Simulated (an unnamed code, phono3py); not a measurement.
## Si: lattice thermal conductivity, RTA xx against temperature, fitted and tested on a withheld row

The database entry behind the starting cell differs from later determinations by our own check (about 0.1 % short), so it need not match the best structure at ambient conditions.

System: Si, 2 Si in the cell, space group Fd-3m. Cell as run: a = 3.850, b = 3.850, c = 3.850 Å, angles 60.0, 60.0, 60.0°, 2 atoms. From the study “Si (Fd-3m): lattice thermal conductivity”.

Method: DFT r2SCAN, scalar-relativistic, plane waves, PAW (unnamed code). Settings shared by all rows: cutoff 500 eV, 6×6×6 k-mesh, fixed occupations, third order supercell 3×3×3, pair cutoff 4.664 Å, distances inside cutoff 3, atoms in the supercell 54, q-mesh of the transport sums 19×19×19, isotopes natural, 6×6×6 q-mesh. A measured thermal conductivity near room temperature is 146 W/m/K (arXiv:1611.05481); the calculated 154 W/m/K differs by +6 %. Part of this agreement may be a cancellation, since four-phonon scattering and the shift of frequencies with temperature are both left out. The conductivities include the coherence part between close branches; the shares for grains, isotopes, branches and paths are of the relaxation-time populations alone. Cubic couplings among atoms farther apart than the pair cutoff are dropped, and neither the cutoff nor the q-mesh was shown to be converged here.

Computed values, one withheld:

| temperature (K) | lattice thermal conductivity, RTA xx (W/m/K) |
| --- | --- |
| 50 | 2933 |
| 100 | 881.1 |
| 150 | 405.2 |
| 200 | 256 |
| 300 | 150 |
| 400 | 107.9 |
| 500 | 84.95 |
| 600 | 70.3 |
| 800 | ? |
| 1000 | 42 |

Fit the rows given and predict the lattice thermal conductivity, RTA xx at temperature = 800 K.

**Law.** When phonons scatter mainly on other phonons, their number grows with T and κ falls roughly as 1/T at high temperature, a straight line of ln κ against ln T. Only rows from 300 K up are used. In symbols, ln κ = c0 + c1 ln T, with lattice thermal conductivity, RTA xx in W/m/K.

**Fit.** Least squares on 5 rows: the means are 6.24292 for ln T and 4.42488 for ln κ; the sums about the means are Sxx = 0.82044 and Sxy = -0.864094. So c1 = Sxy/Sxx = -1.0532 and c0 = 4.42488 − c1 × 6.24292 = 11.

| temperature (K) | ln T | ln κ | computed | fit | computed − fit |
| --- | --- | --- | --- | --- | --- |
| 300 | 5.7038 | 5.0106 | 150 | 147.3 | 2.7 |
| 400 | 5.9915 | 4.6812 | 107.9 | 108.8 | -0.93 |
| 500 | 6.2146 | 4.4421 | 84.95 | 86.04 | -1.1 |
| 600 | 6.3969 | 4.2528 | 70.3 | 71.01 | -0.71 |
| 1000 | 6.9078 | 3.7377 | 42 | 41.46 | 0.54 |

The exponent is c1 = -1.05, against −1 for the simple law.

**Prediction.** At temperature = 800 K, ln T = 6.6846, the fit gives ln κ = 3.9598, so the law predicts 52.45 W/m/K. The computed value is 52.5 W/m/K, 0.054 above the prediction (0.1 % of it). The row lies between fitted rows, so this is an interpolation.

Run time: 27 min on 8 threads of Arm Neoverse V1, shared host (unnamed code, finite-displacement phonons and thermal conductivity, r2SCAN, Si, 2 atoms in the unit cell, k-mesh 6×6×6, cutoff 500 eV, q-mesh 6×6×6, third-order supercell 3×3×3, dense mesh 19×19×19).

[Hosts, paths, dates, database ids (printed as entryN), source tags and the programs' standing remarks are cut or masked in the printed files.]

[A step with changed settings may run another functional than the one named; its input shows which.]
